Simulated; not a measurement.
# Si3N4 (P6_3/m): Cl_N, q = −1, part 2 of 2

Wanted: the geometry of Cl_N at charge −1 in Si3N4 (P6_3/m), and the states that it brings. We take a cell of 126 host atoms with 1 N taken out and 1 Cl put in.

Plane-wave PAW DFT, PBEsol; relaxation and single points of a defect supercell at fixed charge in a uniform background.

So far. Step 2 (Geometry, PBEsol): Among the bonds that opened: Cl83–Si101 1.74 to 2.82 Å; Cl83–Si59 1.74 to 2.75 Å.

### Step 3. Single point on the relaxed structure

Level of this step: plane-wave PAW DFT, PBEsol; single point of a charged defect supercell on the structure relaxed with PBEsol; PAW set soft_1.

Defect states can disperse in a cell of this size, so the energy is taken again at a 2×2×2 shifted mesh, on the relaxed structure. This run also reports how far each state near the gap is spread, and the spin density at the nuclei.

The sampling is now a 2×2×2 shifted mesh.

qm1_M1.point/input.yaml reads:

```yaml
crystal:
  checkpoint: "../qm1_M1.relax.run"
  host: checkpoint
total_charge: -1
basis:
  ecutwfc: 420
  xc_grid: 2
hamiltonian:
  xc: pbesol
  pseudopotentials: { kind: paw, paw: { folder: soft_1 }, xc_functional: pbe }
kpoints:
  mp_grid: { grid: [2, 2, 2], shift: [0.5, 0.5, 0.5] }
magnetization:
  spin_polarized: true
  initial_magnetization: 1
  spin_locking: { lock_magnetization: hard }
scf:
  occupations: { method: fermi_dirac, width: 0.01 }
  max_iter: 60
output:
  forces: true
  eigenvalues: true
  charged_corrections:
    epsilon: [4.29, 4.29, 4.37]
    static_epsilon: [8.29, 8.29, 8.25]
    defect_position: [0.576408, 0.453208, 0.583333]
  eigenstates: { localisation: true }
  populations: true
  efg: {}
checkpoint:
  read: "../qm1_M1.relax.run"
  write: "../qm1_M1.point.run"
  compress: false
  write_wavefunctions: false
  write_every: 100000
```

The run is started by

```bash
$ dft run input.yaml --threads 4 --pin off --max-ram 15073MiB --backend cpu --events-out ev --progress --plain --runs-dir out
```

Numbers of over 12 decimals in the logs are rounded to 6 here.

Log:

```text
[...]
crystal.checkpoint: the structure is that of <dir>, a `relax` run, at its step 29: its result, under pbesol at a charge of -1 e; 126 atoms read, 0 with a starting moment; crystal.structure_sha256 for this input is
[...]
Crystal: 126 atoms, lattice volume = 1318.628 Å³
Basis set: ecut = 420 eV, 25805 PW (Γ), exchange–correlation on 180×180×120 points (8 copies of the dense FFT grid, shifted against one another)
Bands: 416, of which v1, the nominal top of the filled ones, is band 290 counted from 1 (289 counted from 0)
Symmetry: 1 space group operations
[...]
k-points: 4 of 8 (time reversal used)
[...]
Stability of the state it starts from, as read at its close in the collinear treatment: not read negative (Ritz values of 1 − χ₀K, real part plus size of imaginary part, from 0.96 to 1.2, by its mixing steps under no symmetry); [...]
Starting moments: Σ|m| = 1 μB on 126 of 126 sites; this step starts from the density that it was given
[...]
iter 1 solved again at ethr=1.19e-7 eV; its pass at ethr=3.10e-3 eV (dr2=6.91e-4 eV) is discarded
[...]
SCF iter   5: F=-61630.847486 eV  HF=-61630.847486 eV  |F-HF|=2.60e-9  |Δ(HF+E_count)|=   2.06e-8  Δρ=2.36e-7 (↑2.36e-7 ↓2.29e-7)  dr2=3.95e-9  dr2_m=2.43e-11  M=1.000 μB ∫|m|=1.063 μB  ethr=5.75e-12  ⟨swp⟩=3.0  Hψ=7293  notcnv=0
SCF 1 converged in 5 iterations: F = -61630.847486 eV  dr2 = 3.95e-9
[...]
SCF converged after 5 iterations
Magnetization: 1.0000 μB (290.0000 up, 289.0000 down)
Absolute magnetization: 1.0650 μB (∫|ρ↑−ρ↓|, with the PAW one-centre terms)
[...]
Per-site moments (μB) at R_I (Å): [(9.817041782113598e-5, 0.714014), (1.7459304153463854e-6, 0.711121), (-2.835042513405961e-6, 0.715762), [... 123 left out ...]
Free energy (F): -61630.847486 eV
[...]
Internal energy: -61630.847486 eV  (E = F + TS)
E sigma→0 (E₀):  -61630.847486 eV
Fermi energy:    10.170474 (↑ 10.484951, ↓ 9.419590) eV
[...]
--- Forces (eV/Å), atoms counted from 1 ---
  atom   1  Si     0.00410207     0.00122749    -0.00014983
  atom   2  Si    -0.00115804    -0.00231926     0.00032988
  [... 38 atoms left out ...]
  atom  41  N      0.00076666    -0.00166857    -0.00133514
  [... 14 atoms left out ...]
  atom  56  Si     0.01871720     0.00662554    -0.01231676
  [... 2 atoms left out ...]
  atom  59  Si    -0.00375965     0.00522625    -0.00479341
  [... 2 atoms left out ...]
  atom  62  N     -0.00457481    -0.00245081     0.00170670
  [... 11 atoms left out ...]
  atom  74  N      0.00349933     0.00516770    -0.01039194
  [... 8 atoms left out ...]
  atom  83  Cl    -0.00634566    -0.01217483     0.00622106
  [... 17 atoms left out ...]
  atom 101  Si     0.00487641     0.00764011     0.00485770
  [... 6 atoms left out ...]
  atom 108  N     -0.00271825    -0.00673029     0.00237898
  [... 14 atoms left out ...]
  atom 123  N     -0.00772940    -0.00334034    -0.00061998
  [... 1 atom left out ...]
  atom 125  N     -0.00110517    -0.00278034    -0.00632625
  [... 1 atom left out ...]
  max |Σ_I F_I| component: 8.75e-6 eV/Å
--- PAW observables at the nuclei: V_zz in 10²¹ V/m², potentials from the cell's mean, atoms counted from 1 ---
  [... 80 lines on atoms farther from the defect left out ...]
  atom  41  N  V_zz =    -5.208002   η = 0.2018   by run symmetry: allowed
            electrostatic potential = -515.634114 V   contact ρ = 1403.990809 e/Å³   contact ρ_s (e/Å³): all electrons +0.210519, valence +0.229167
  [... 28 lines on atoms farther from the defect left out ...]
  atom  56  Si V_zz =    +2.164553   η = 0.6943   by run symmetry: allowed
[...]
atom  59  Si V_zz =    -1.612790   η = 0.5387   by run symmetry: allowed
[...]
atom  62  N  V_zz =    -5.213187   η = 0.2960   by run symmetry: allowed
[...]
atom  74  N  V_zz =    -5.712655   η = 0.1341   by run symmetry: allowed
[...]
atom  83  Cl V_zz =    +7.643142   η = 0.3901   by run symmetry: allowed
[...]
atom 101  Si V_zz =    +2.146583   η = 0.4079   by run symmetry: allowed
[...]
atom 108  N  V_zz =    -4.641471   η = 0.2792   by run symmetry: allowed
[...]
atom 123  N  V_zz =    -5.491793   η = 0.2004   by run symmetry: allowed
[...]
atom 125  N  V_zz =    -4.642058   η = 0.2982   by run symmetry: allowed
[...]
F Makov-Payne    = n/a  (the rows are of the electrons' constant alone; dft place-levels tells what screens the charge)
[...]
--- Band table (eV; the first three rows and the last of 8) ---
[...]
[... further k-points left out ...]
--- Löwdin populations: 126 sites ---
  site symbol       q [e]    m [muB]
     0     Si      2.6463     0.0002
     1     Si      2.6491     0.0001
  [... 38 atoms left out ...]
    40      N      5.8799     0.0148
  [... 14 atoms left out ...]
    55     Si      3.0013     0.1711
  [... 2 atoms left out ...]
    58     Si      3.0572     0.3676
  [... 2 atoms left out ...]
    61      N      5.8922     0.0195
  [... 11 atoms left out ...]
    73      N      5.8792     0.0011
  [... 8 atoms left out ...]
    82     Cl      7.2598     0.0268
  [... 17 atoms left out ...]
   100     Si      3.0711     0.0976
  [... 6 atoms left out ...]
   107      N      5.8867    -0.0001
  [... 14 atoms left out ...]
   122      N      5.8729     0.0048
  [... 1 atom left out ...]
   124      N      5.8911     0.0436
  [... 1 atom left out ...]
  spilling = 0.014158 (of n_electrons = 579.000000)
```

Run time: 4.6 min. Hardware: 4 threads of Intel Xeon Platinum 8124M at 3.00GHz (Skylake/Cascade Lake), shared host; peak memory 9.9 GiB.

Reading the cycles: dr2 is the Hartree energy of the density residual (eV), the measure of convergence; HF is the Harris–Foulkes estimate of the energy, which meets the free energy F at convergence.

Under PBEsol at a 2×2×2 shifted mesh the largest force component on this structure is 0.02 eV/Å.

From eigenstates.tsv, first k-point; energies on the run's zero. The participation number counts the atoms that a state is spread over, of 126; bands count from 0.

```tsv
spin	band	energy (eV)	occupation	participation	largest share on	share
down	283	7.832	1.00	38.3	N105	0.06
down	284	7.870	1.00	30.0	N62	0.09
down	285	7.931	1.00	35.7	N81	0.09
down	286	7.981	1.00	47.3	N62	0.06
down	287	8.167	1.00	9.1	Cl83	0.24
down	288	8.304	1.00	9.2	Cl83	0.28
down	289	10.511	0.00	8.1	Si59	0.26
down	290	11.325	0.00	9.3	Si56	0.21
down	291	12.695	0.00	95.0	Si101	0.03
down	292	12.758	0.00	103.0	Si4	0.02
down	293	12.819	0.00	96.9	Si45	0.03
up	284	7.857	1.00	29.1	N62	0.09
up	285	7.903	1.00	37.1	Cl83	0.09
up	286	7.969	1.00	48.2	N62	0.06
up	287	8.135	1.00	12.6	Cl83	0.20
up	288	8.213	1.00	8.9	Cl83	0.30
up	289	9.831	1.00	8.4	Si59	0.25
up	290	11.141	0.00	9.3	Si56	0.21
up	291	12.672	0.00	86.0	Si101	0.04
up	292	12.750	0.00	104.0	Si99	0.02
up	293	12.806	0.00	101.1	Si45	0.02
up	294	12.984	0.00	73.1	Si44	0.04
```

Under PBEsol at the first k-point of a 2×2×2 shifted mesh, the highest filled state is spin up, spread over 8 of 126 atoms, and the lowest empty one, 0.68 eV above it, is spin down, spread over 8 of 126 atoms.

Löwdin populations of the atoms near the centre, and their excess over far atoms of the same element, which can also hold differences between inequivalent host sites (the log counts sites from 0):

```tsv
atom	distance from the centre (Å)	electrons	excess
Si101	1.54	3.071	0.421
Si56	1.65	3.001	0.351
Si59	1.75	3.057	0.407
Cl83	2.12	7.260	-
N62	2.73	5.892	-0.015
N123	2.76	5.873	-0.034
N108	2.80	5.887	-0.020
N74	2.85	5.879	-0.028
```

The largest moments in the atoms' spheres: Si59 0.08, N66 0.04, Si56 0.04, N125 0.03, N116 0.03, Cl83 0.02 μB.

Isotropic hyperfine couplings from the contact spin densities (Fermi contact term with core polarisation, no dipolar part), the largest:

```tsv
atom	isotope	distance from the centre (Å)	contact spin density (e/Å³)	A (MHz)
Si59	29Si	1.75	4.86	-639.5
Si56	29Si	1.65	2.16	-284.2
Si17	29Si	4.46	0.311	-40.9
Si12	29Si	4.44	0.165	-21.7
N125	14N	2.93	0.452	21.6
Si52	29Si	4.38	0.0989	-13.0
Si101	29Si	1.54	0.0932	-12.3
N66	14N	2.93	0.226	10.8
N41	14N	2.86	0.211	10.1
N62	14N	2.73	0.206	9.9
```

From the caveats of place-levels on the PBEsol run of this state at a 2×2×2 shifted mesh, each cut to its opening words:

- charge −1 (1 μB): flagged: stability check not made

### Step 4. Results

```json
{
  "charge": "−1",
  "total moment": "1.00 μB, locked in the input",
  "energy gained in the first finished relaxation of this state as set up": "14.33 eV, from the randomly displaced start",
  "largest displacement from the ideal sites": "2.12 Å",
  "neighbours of Cl83": "Si 2.37, Si 2.69, N 2.70, N 2.73, N 2.73, Si 2.75 Å",
  "correction by place-levels, image charge and alignment (PBEsol)": "0.09 eV",
  "move of Cl83 off its site": "2.12 Å",
  "highest filled state at the first k-point": "spin up, spread over 8 of 126 atoms",
  "lowest empty state at the first k-point": "0.68 eV above it, spin down, spread over 8 of 126 atoms",
  "largest contact hyperfine coupling": "-640 MHz (29Si, Si59)"
}
```

What this shows: At charge −1 the cell relaxes by 14.33 eV from its start (a figure that depends in part on that start) in its first finished relaxation; after the last one (PBEsol) atoms stand up to 2.12 Å from the ideal sites; at the first k-point the highest filled state is spread over 8 of 126 atoms and the lowest empty one lies 0.68 eV above it. place-levels (PBEsol) holds charge −1 at 1 μB, and puts (0/−1) at 2.27 eV above the valence top, with a gap of 4.19 eV. The energy fell by 14.334 eV from the randomly displaced start; against the sites as typed, Cl83 ends farthest off, by 2.12 Å, once the mean shift is taken out. Cl83 ends 2.12 Å from where it was put, so the defect's name tells the start alone. Against a neutral run at the same places, place-levels reads the difference in charge as narrow (1.39 Å where it is widest against the cell, wide from 1.51 Å); the carrier so read can be that of either run. Limits: the images are only 8.7 Å apart; PBEsol makes the gap too small and tends to spread out bound carriers.

[Logs are printed without paths, hosts, clocks, repeated set-up lines and the standing remarks that a program may print on its own settings, such as how far it seeks lower states.]

[Hosts, paths, dates, database ids (printed as entryN), source tags and the programs' standing remarks are cut or masked in the printed files.]

[A defect's name tells the site on which it was built; relaxed atoms can leave that site.]

[For some hosts the program warned that the k-mesh of the response run may be too coarse for force constants and the static dielectric constant; such warnings are not shown here.]
